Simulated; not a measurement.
## ZrO2 (P4_2/nmc): G0W0 under other settings

Aim: change settings of a G0W0 run on ZrO2 (P4_2/nmc) and see what moves.

Main program and level: unnamed code; G0W0 on PBE, plane waves, PAW; PAW set soft_1.

## Step 1: Starting point

It takes space group P4_2/nmc (No. 137, tetragonal). Conventional cell: a = 3.596 Å, b = 3.596 Å, c = 5.177 Å, α = 90.00°, β = 90.00°, γ = 90.00°. Zr has 8 O at 2.08 to 2.37 Å nearest. Nearest to O lie 4 Zr at 2.08 to 2.37 Å. Farther neighbours and most contacts between anions are not listed.

The cell and positions come from the Crystallography Open Database and are kept as given unless a step says otherwise. This is not the form that ZrO2 usually takes at ambient conditions.

## Step 2: The base run: 6×6×4 mesh, 246 empty bands, screening to 138 eV, PAW set soft_1 files

G0W0 replaces the xc potential by the self-energy, built once from these orbitals. Only a window of levels is corrected, while the sums run over the empty bands that the input names. This step takes PAW set soft_1 files.

input.yaml reads:

```yaml
crystal:
  lattice:
    - [3.5961, 0.0, 0.0]
    - [0.0, 3.5961, 0.0]
    - [0.0, 0.0, 5.177]
  atoms:
    - { symbol: Zr, position: [0.0, 0.0, 0.0] }
    - { symbol: Zr, position: [0.5, 0.5, 0.5] }
    - { symbol: O, position: [0.0, 0.5, 0.203] }
    - { symbol: O, position: [0.0, 0.5, 0.703] }
    - { symbol: O, position: [0.5, 0.0, 0.297] }
    - { symbol: O, position: [0.5, 0.0, 0.797] }
kpoints:
  mp_grid: { grid: [6, 6, 4] }
hamiltonian:
  xc: pbe
  pseudopotentials: { kind: paw, paw: { folder: soft_1 } }
scf:
  occupations: { method: fixed }
gw:
  n_empty_bands: 246
  ecut_chi: 138
  qp_bands: [v2, c2]
  qp_kpoints: band_edges
  screening: { model: contour_deformation }
```

The run is started by

```
$ dft run input.yaml --threads 3 --pin off --max-ram 92160MiB --backend cuda --events-out ev --progress --plain --runs-dir out --devices 1 --max-vram 13GiB
```

Numbers of over 12 decimals in the logs are rounded to 6 here.

The program printed:

```text
GPUs: using 1 of 1 available (devices: 1).
Engine: dft, x86_64-unknown-linux-gnu
Pseudopotentials: kind: paw
Pseudopotential: Zr, paw, valence charge 12, recommended cutoff 420 eV (normal), soft_1/Zr.paw
Pseudopotential: O, paw, valence charge 6, recommended cutoff 420 eV (normal), soft_1/O.paw
Functional definition: PBE
  parameter kappa = 0.804
  parameter beta = 0.066725
  exchange = pbe_x(kappa = kappa, mu = beta*pi^2/3)
  correlation = pbe_c(beta = beta)
device memory: the entry about to start is reckoned to put 0.9 GiB on a device that reports 53.8 GiB free (of which the cap on the GPU budget leaves the run 13.0 GiB)
GPU FFT provider: cuFFT
GPU libraries: cuBLAS 13.8.2, cuFFT 12.4.0, cuSOLVER 12.3.4
Crystal: 6 atoms, lattice volume = 66.949 Å³
Basis set: ecut = 420 eV, 1297 PW (Γ)
Bands: 30, of which v1, the nominal top of the filled ones, is band 24 counted from 1 (23 counted from 0)
Symmetry: 16 space group operations
Space group: P42/nmc (ITA 137), of the structure as read, at distance tolerance 4.1e-5 Å
k-points: 30 of 144
Non-local potential: Zr, projectors of the file, l = 0: 3, l = 1: 2, l = 2: 2, l = 3: 1
Non-local potential: O, projectors of the file, l = 0: 2, l = 1: 2, l = 2: 1
PAW form: soft (Blöchl's): semilocal exchange-correlation on the pseudo side does not see the compensation charge
PAW one-centre angular grid: Zr, 590 points (default); XC on 64 Gauss nodes
PAW one-centre angular grid: O, 110 points (default); XC on 64 Gauss nodes
Initial density: superposition of atomic densities (chi_scale 0.1, normalization cell, long waves kept (reshape's long-wave potential 0.00 eV rms))
Initial wavefunctions: pseudopotential atomic-orbital guess
GPU buffer pool allocated for 22500 grid points (all kernels)
GPU transforms: local potential and band sums: pruned to the plane-wave sphere, on 25×25×36
Functional: x = pbe(κ = 0.804, μ = 0.219515), c = pbe(β = 0.066725)
SCF iter   1: F=—  HF=-10648.066601 eV  |F-HF|=—  |Δ(HF+E_count)|=         —  Δρ=5.97e-2  dr2=2.22e0  ethr=3.10e-3  ⟨swp⟩=4.0  Hψ=3418  notcnv=0  defer=65
preconditioner: auto → Resta (q_TF=auto, 2.581 Å⁻¹)  ε∞=4.2  [insulator: Δε(μ)=4.253 eV  Ē_g=16.942 eV  n_scr=20 (ndim 8)  ℏωp=30.1 eV  f_vac=0.000  ε∞_Penn≈4.2]
SCF iter   2: F=—  HF=-10647.873228 eV  |F-HF|=—  |Δ(HF+E_count)|=   1.93e-1  Δρ=3.41e-2  dr2=5.39e-1  ethr=3.10e-3  ⟨swp⟩=2.3  Hψ=1535  notcnv=0  defer=88
SCF iter   3: F=—  HF=-10647.878326 eV  |F-HF|=—  |Δ(HF+E_count)|=   5.10e-3  Δρ=1.47e-2  dr2=1.74e-1  ethr=1.12e-3  ⟨swp⟩=2.1  Hψ=1277  notcnv=0  defer=106
SCF iter   4: F=—  HF=-10647.869579 eV  |F-HF|=—  |Δ(HF+E_count)|=   8.75e-3  Δρ=3.24e-3  dr2=6.32e-3  ethr=3.62e-4  ⟨swp⟩=2.0  Hψ=1381  notcnv=0  defer=119
[...]
E_vxc        = -737.499432  (∫ρ·V_xc dr)
  E_paw        = -6577.544049  (= ΣΔE_a)
  E_vpaw       = -360.709633  (= ΣTr[D̂ρ^β])
  E_aug_tail   = 0.003083  (compensation charges beyond the density's cutoff)
  E_ewald      = -3646.870405
  E_smearing   = -0.000000  (= −TS)
  E_closure    = 0.000000  (closes the sum)
  Σ components = -10647.875938   (vs F -10647.875938, Δ=0.00e0)
--- Band table (eV; the first three rows and the last of 30) ---
  k-point 0: bands = [... 20 lower, 10.7261, 11.1513, 11.1513, 11.1525, 15.2875, 15.8091, 16.3964, 16.5370, ... 2 higher]
  k-point 1: bands = [... 20 lower, 10.4525, 10.4525, 11.1948, 11.1948, 15.4443, 16.0377, 16.3216, 16.4662, ... 2 higher]
  k-point 2: bands = [... 20 lower, 10.7685, 10.7685, 11.2379, 11.2379, 15.8545, 15.8545, 16.4267, 16.4267, ... 2 higher]
  k-point 29: bands = [... 20 lower, 9.8833, 9.8833, 11.2334, 11.2334, 16.4407, 16.4407, 16.8489, 16.8489, ... 2 higher]
--- G₀W₀: contour deformation, 6 samples at zero and on the imaginary axis and 1 off it, 144 q-points, 246 empty bands' worth ---
  eigenvalues of the whole cell's RPA ε∞ on this k-mesh (on a slab, of 1 + 4πα/V) = 4.9468, 5.5113, 5.5113; static W/v taken at q = 0 is 0.188196
  bands read: the sum over 270 bands ends inside a degenerate multiplet in 2 slots, whose members it reads at an even weight; the widest, k=29: bands 269 to 272 (counted from 1) at 2/4 each
  gw.qp_kpoints: band_edges: 25 of 30 stored k-points solved, in 1 pass; an edge of the gap read off the rows below is read off those points alone
    valence top: of the k-points left out ik 19 came nearest to being solved in a further pass, in band 23 (counted from 1, as in the quasiparticle table): it holds the edge there only if its correction is more favourable than any solved in that band by at least 0.525 eV; those differ by 0.111 eV
    conduction bottom: of the k-points left out ik 11 came nearest to being solved in a further pass, in band 26 (counted from 1, as in the quasiparticle table): it holds the edge there only if its correction is more favourable than any solved in that band by at least 0.477 eV; those differ by 0.183 eV
    ik  band        ε_KS         Σx   Σc(E_QP)       V_xc       Z   E_QP_lin       E_QP  E_QP is
     0    23     11.1513   -25.7329     4.4745   -20.7168  0.7573    10.6062    10.6097  root
     0    24     11.1525   -26.3291     4.5828   -21.2171  0.7579    10.6201    10.6234  root
     0    25     15.2875   -10.5972    -5.4032   -16.9500  0.8039    16.2466    16.2372  root
     0    26     15.8091   -11.0421    -5.0164   -16.9433  0.7967    16.7023    16.6939  root
     1    23     11.1948   -25.8157     4.4780   -20.8052  0.7571    10.6589    10.6623  root
     1    24     11.1948   -25.8157     4.4780   -20.8052  0.7571    10.6589    10.6623  root
     1    25     15.4443   -10.6212    -5.4908   -17.0804  0.8018    16.4230    16.4128  root
     1    26     16.0377   -11.3616    -5.1147   -17.4059  0.7928    16.9771    16.9674  root
[...]
29    23     11.2334   -26.1837     4.4210   -21.2630  0.7609    10.7310    10.7337  root
    29    24     11.2334   -26.1837     4.4210   -21.2630  0.7609    10.7310    10.7337  root
    29    25     16.4407   -11.4270    -5.7915   -18.2860  0.7842    17.5237    17.5081  root
    29    26     16.4407   -11.4270    -5.7915   -18.2860  0.7842    17.5237    17.5081  root
[key lines of the parts left out:]
SCF converged after 7 iterations
Free energy (F): -10647.875938 eV
Fermi energy:    11.253688 eV
```

Elapsed: 44 s, on 1 × NVIDIA H100 80GB HBM3 (shared by 6 runs) with 3 threads of AMD EPYC 7R13 (Zen 3), shared host; peak memory 1.5 GiB; 63 s of CPU time.

In the SCF lines HF is the Harris–Foulkes energy and dr2 the Hartree energy of the density residual, in eV; the loop may stop once dr2 is under the threshold and the program's other checks hold. Hψ counts applications of the Hamiltonian.

Numbers from this step:

| Property | Result |
| --- | --- |
| bands summed | 270 |
| RPA ε∞ on this mesh (eigenvalues) | 4.947, 5.511, 5.511 |
| plane waves in the screening matrix | 237 |
| q-points in the mesh | 144 |
| G0W0 gap on the mesh | 5.503 eV |
| k of the valence top | 0.1667, 0.1667, 0 |
| k of the conduction bottom | 0, 0, 0 |
| starting gap on the mesh | 4.034 eV |
| Z at the valence top | 0.7582 |
| Z at the conduction bottom | 0.8039 |
| least direct G0W0 gap on the computed points | 5.614 eV |

The gap on the mesh goes from 4.03 eV to 5.50 eV, a correction of +1.47 eV. Between the two edge states, bare exchange in place of the xc potential would open the gap by 11.45 eV, and correlation takes back 9.98 eV.

## Step 3: Variant: low screening cutoff

input.yaml: that of step 2 with these lines changed.

```diff
@@ -13,3 +13,3 @@
 kpoints:
-  mp_grid: { grid: [6, 6, 4] }
+  mp_grid: { grid: [4, 4, 4] }
 hamiltonian:
@@ -20,4 +20,4 @@
 gw:
-  n_empty_bands: 246
-  ecut_chi: 138
+  n_empty_bands: 199
+  ecut_chi: 40
   qp_bands: [v2, c2]
```

The program printed:

```text
GPUs: using 1 of 1 available (devices: 1).
[...]
GPU FFT provider: cuFFT
GPU libraries: cuBLAS 13.8.2, cuFFT 12.4.0, cuSOLVER 12.3.4
Crystal: 6 atoms, lattice volume = 66.949 Å³
Basis set: ecut = 420 eV, 1297 PW (Γ)
Bands: 30, of which v1, the nominal top of the filled ones, is band 24 counted from 1 (23 counted from 0)
Symmetry: 16 space group operations
[...]
k-points: 18 of 64
[...]
GPU buffer pool allocated for 22500 grid points (all kernels)
[...]
SCF iter   1: F=—  HF=-10648.066584 eV  |F-HF|=—  |Δ(HF+E_count)|=         —  Δρ=5.97e-2  dr2=2.22e0  ethr=3.10e-3  ⟨swp⟩=4.1  Hψ=2053  notcnv=0  defer=38
[...]
SCF iter   7: F=-10647.875850 eV  HF=-10647.875850 eV  |F-HF|=3.74e-7  |Δ(HF+E_count)|=   1.25e-5  Δρ=1.60e-5  dr2=8.49e-8  ethr=2.08e-10  ⟨swp⟩=8.2  Hψ=2420  notcnv=0
SCF 1 converged in 7 iterations: F = -10647.875850 eV  dr2 = 8.49e-8
[...]
NSCF: frozen V_eff on 18 k-points, pencils in batches of 32, up to order 120
[...]
NSCF: frozen V_eff on 18 k-points
G₀W₀ screening: q 1/18
[... further progress lines ...]
SCF converged after 7 iterations
Free energy (F): -10647.875850 eV
[...]
Internal energy: -10647.875850 eV  (E = F + TS)
E sigma→0 (E₀):  -10647.875850 eV
Fermi energy:    11.253930 eV
[...]
--- Band table (eV; the first three rows and the last of 18) ---
  k-point 0: bands = [... 20 lower, 10.7262, 11.1514, 11.1514, 11.1527, 15.2875, 15.8091, 16.3964, 16.5370, ... 2 higher]
  k-point 1: bands = [... 20 lower, 10.4524, 10.4524, 11.1949, 11.1949, 15.4443, 16.0377, 16.3216, 16.4662, ... 2 higher]
  k-point 2: bands = [... 20 lower, 10.7685, 10.7685, 11.2380, 11.2380, 15.8544, 15.8544, 16.4268, 16.4268, ... 2 higher]
  k-point 17: bands = [... 20 lower, 9.8833, 9.8833, 11.2334, 11.2334, 16.4407, 16.4407, 16.8489, 16.8489, ... 2 higher]
[...]
0    23     11.1514   -25.7740     4.6120   -20.7168  0.7745    10.7038    10.7061  root
     0    24     11.1527   -26.3236     4.6943   -21.2172  0.7743    10.7386    10.7406  root
     0    25     15.2875   -10.5513    -5.2084   -16.9499  0.8110    16.4926    16.4776  root
     0    26     15.8091   -11.0298    -4.8606   -16.9433  0.8056    16.8738    16.8619  root
     1    23     11.1949   -25.8542     4.6155   -20.8052  0.7746    10.7593    10.7614  root
     1    24     11.1949   -25.8542     4.6155   -20.8052  0.7746    10.7593    10.7614  root
     1    25     15.4443   -10.5809    -5.2872   -17.0803  0.8092    16.6726    16.6565  root
     1    26     16.0377   -11.3506    -4.9463   -17.4059  0.8022    17.1606    17.1467  root
[...]
17    23     11.2334   -26.2121     4.5751   -21.2630  0.7772    10.8578    10.8594  root
    17    24     11.2334   -26.2121     4.5751   -21.2630  0.7772    10.8578    10.8594  root
    17    25     16.4407   -11.4147    -5.5634   -18.2859  0.7938    17.7719    17.7485  root
    17    26     16.4407   -11.4147    -5.5634   -18.2859  0.7938    17.7719    17.7485  root
```

Wall time 16 s (1 × NVIDIA H100 80GB HBM3 (shared by 6 runs) with 3 threads); peak memory 1.1 GiB.

Against the base:

```
              setting   base  variant
                 mesh  6×6×4    4×4×4
          empty bands    246      199
screening cutoff (eV)    138       40
```

```
                                    quantity  variant   base
                    starting gap on the mesh    4.034  4.034
                        G0W0 gap on the mesh    5.612  5.503
least direct G0W0 gap on the computed points    5.737  5.614
                        Z at the valence top    0.775  0.758
                  Z at the conduction bottom    0.811  0.804
```

## Step 4: Variant: wider window of levels

input.yaml: that of step 3 with these lines changed.

```diff
@@ -20,6 +20,6 @@
 gw:
-  n_empty_bands: 199
-  ecut_chi: 40
-  qp_bands: [v2, c2]
-  qp_kpoints: band_edges
+  n_empty_bands: 152
+  ecut_chi: 100
+  qp_bands: [v8, c6]
+  qp_kpoints: [[0, 0, 0]]
   screening: { model: contour_deformation }
```

The program printed:

```text
GPUs: using 1 of 1 available (devices: 1).
[...]
GPU FFT provider: cuFFT
GPU libraries: cuBLAS 13.8.2, cuFFT 12.4.0, cuSOLVER 12.3.4
Crystal: 6 atoms, lattice volume = 66.949 Å³
Basis set: ecut = 420 eV, 1297 PW (Γ)
Bands: 30, of which v1, the nominal top of the filled ones, is band 24 counted from 1 (23 counted from 0)
Symmetry: 16 space group operations
[...]
k-points: 18 of 64
[...]
GPU buffer pool allocated for 22500 grid points (all kernels)
[...]
SCF iter   1: F=—  HF=-10648.066584 eV  |F-HF|=—  |Δ(HF+E_count)|=         —  Δρ=5.97e-2  dr2=2.22e0  ethr=3.10e-3  ⟨swp⟩=4.1  Hψ=2053  notcnv=0  defer=38
[...]
SCF iter   7: F=-10647.875850 eV  HF=-10647.875850 eV  |F-HF|=3.74e-7  |Δ(HF+E_count)|=   1.25e-5  Δρ=1.60e-5  dr2=8.49e-8  ethr=2.08e-10  ⟨swp⟩=8.2  Hψ=2420  notcnv=0
SCF 1 converged in 7 iterations: F = -10647.875850 eV  dr2 = 8.49e-8
[...]
G₀W₀ screening: q 1/18
[... further progress lines ...]
SCF converged after 7 iterations
Free energy (F): -10647.875850 eV
[...]
Internal energy: -10647.875850 eV  (E = F + TS)
E sigma→0 (E₀):  -10647.875850 eV
Fermi energy:    11.253930 eV
[...]
--- Band table (eV; the first three rows and the last of 18) ---
  k-point 0: bands = [... 20 lower, 10.7262, 11.1514, 11.1514, 11.1527, 15.2875, 15.8091, 16.3964, 16.5370, ... 2 higher]
  k-point 1: bands = [... 20 lower, 10.4524, 10.4524, 11.1949, 11.1949, 15.4443, 16.0377, 16.3216, 16.4662, ... 2 higher]
  k-point 2: bands = [... 20 lower, 10.7685, 10.7685, 11.2380, 11.2380, 15.8544, 15.8544, 16.4268, 16.4268, ... 2 higher]
  k-point 17: bands = [... 20 lower, 9.8833, 9.8833, 11.2334, 11.2334, 16.4407, 16.4407, 16.8489, 16.8489, ... 2 higher]
[...]
0    17      8.8056   -25.2868     5.1418   -19.5157  0.7436     8.1691     8.1762  root
     0    18      8.8056   -25.2868     5.1418   -19.5157  0.7436     8.1691     8.1762  root
     0    19      9.9919   -25.8600     4.6338   -20.8204  0.7590     9.5840     9.5861  root
     0    20      9.9919   -25.8600     4.6338   -20.8204  0.7590     9.5840     9.5861  root
     0    21     10.7262   -25.0225     4.3277   -20.3145  0.7633    10.3443    10.3459  root
     0    22     11.1514   -25.7740     4.6771   -20.7168  0.7600    10.7696    10.7712  root
     0    23     11.1514   -25.7740     4.6771   -20.7168  0.7600    10.7696    10.7712  root
     0    24     11.1527   -26.3236     4.7521   -21.2172  0.7609    10.7969    10.7984  root
     0    25     15.2875   -10.5513    -5.3310   -16.9499  0.8041    16.3673    16.3550  root
     0    26     15.8091   -11.0298    -4.9081   -16.9433  0.7976    16.8255    16.8145  root
     0    27     16.3964   -12.1002    -5.1133   -18.3748  0.7876    17.5745    17.5577  root
     0    28     16.5370   -10.9768    -6.0199   -18.2140  0.7845    17.7761    17.7543  root
     0    29     17.8877   -12.9116    -5.1959   -19.3994  0.8012    19.1986    19.1796  root
     0    30     18.2272    -7.7992    -4.5087   -12.7664  0.8289    18.6874    18.6856  root
```

Elapsed: 14 s, on 1 × NVIDIA H100 80GB HBM3 (shared by 6 runs) with 3 threads; peak memory 1.1 GiB.

Absolute levels on the run's own zero. QP, by row:

```
k index  band  KS (eV)  Sigma_x (eV)  Sigma_c (eV)  Vxc (eV)       Z  QP linearised (eV)  QP (eV)  source  doubts
      0    17    8.806        -25.29         5.142    -19.52  0.7436               8.169    8.176    root        
      0    18    8.806        -25.29         5.142    -19.52  0.7436               8.169    8.176    root        
      0    19    9.992        -25.86         4.634    -20.82   0.759               9.584    9.586    root        
      0    20    9.992        -25.86         4.634    -20.82   0.759               9.584    9.586    root        
      0    21    10.73        -25.02         4.328    -20.31  0.7633               10.34    10.35    root        
      0    22    11.15        -25.77         4.677    -20.72    0.76               10.77    10.77    root        
      0    23    11.15        -25.77         4.677    -20.72    0.76               10.77    10.77    root        
      0    24    11.15        -26.32         4.752    -21.22  0.7609                10.8     10.8    root        
      0    25    15.29        -10.55        -5.331    -16.95  0.8041               16.37    16.36    root        
      0    26    15.81        -11.03        -4.908    -16.94  0.7976               16.83    16.81    root        
      0    27     16.4         -12.1        -5.113    -18.37  0.7876               17.57    17.56    root        
      0    28    16.54        -10.98         -6.02    -18.21  0.7845               17.78    17.75    root        
      0    29    17.89        -12.91        -5.196     -19.4  0.8012                19.2    19.18    root        
      0    30    18.23        -7.799        -4.509    -12.77  0.8289               18.69    18.69    root
```

Against the base:

```
              setting        base      variant
                 mesh       6×6×4        4×4×4
          empty bands         246          152
screening cutoff (eV)         138          100
         levels asked    v2 to c2     v8 to c6
         points asked  band edges  [[0, 0, 0]]
```

## Step 5: What came out

| Item | Value |
| --- | --- |
| base | 5.50 eV, 44 s |
| low screening cutoff | 5.61 eV, 16 s |
| wider window of levels | direct gap at the listed points 5.56 eV, 14 s |

**Reading.** Low screening cutoff: the gap moves by +0.11 eV and the time by a factor of 0.36; such settings are too crude to quote. The variant differs from the base in mesh, empty bands and screening cutoff together, so the change can't be laid to one of them. Wider window of levels: only the listed points were computed; the least direct gap there is 5.56 eV, with mesh, empty bands, screening cutoff, levels asked and points asked changed against the base. All runs here use a coarse mesh and modest cutoffs; they test settings and are not final values. The many-body steps are scalar-relativistic: spin-orbit coupling is not in them.

[Paths, hosts, dates, memory and timing lines, banners, echoed tables and standing remarks are left out of the program output.]

[Logs are printed without paths, hosts, clocks, repeated set-up lines and the standing remarks that a program may print on its own settings, such as how far it seeks lower states.]

[Runs of the session that timed out or met a known fault of the program may be left out.]

[Cells called generated may have been cut or substituted from an entry of the Crystallography Open Database or the Materials Project.]

[Hosts, paths, dates, database ids (printed as entryN), source tags and the programs' standing remarks are cut or masked in the printed files.]
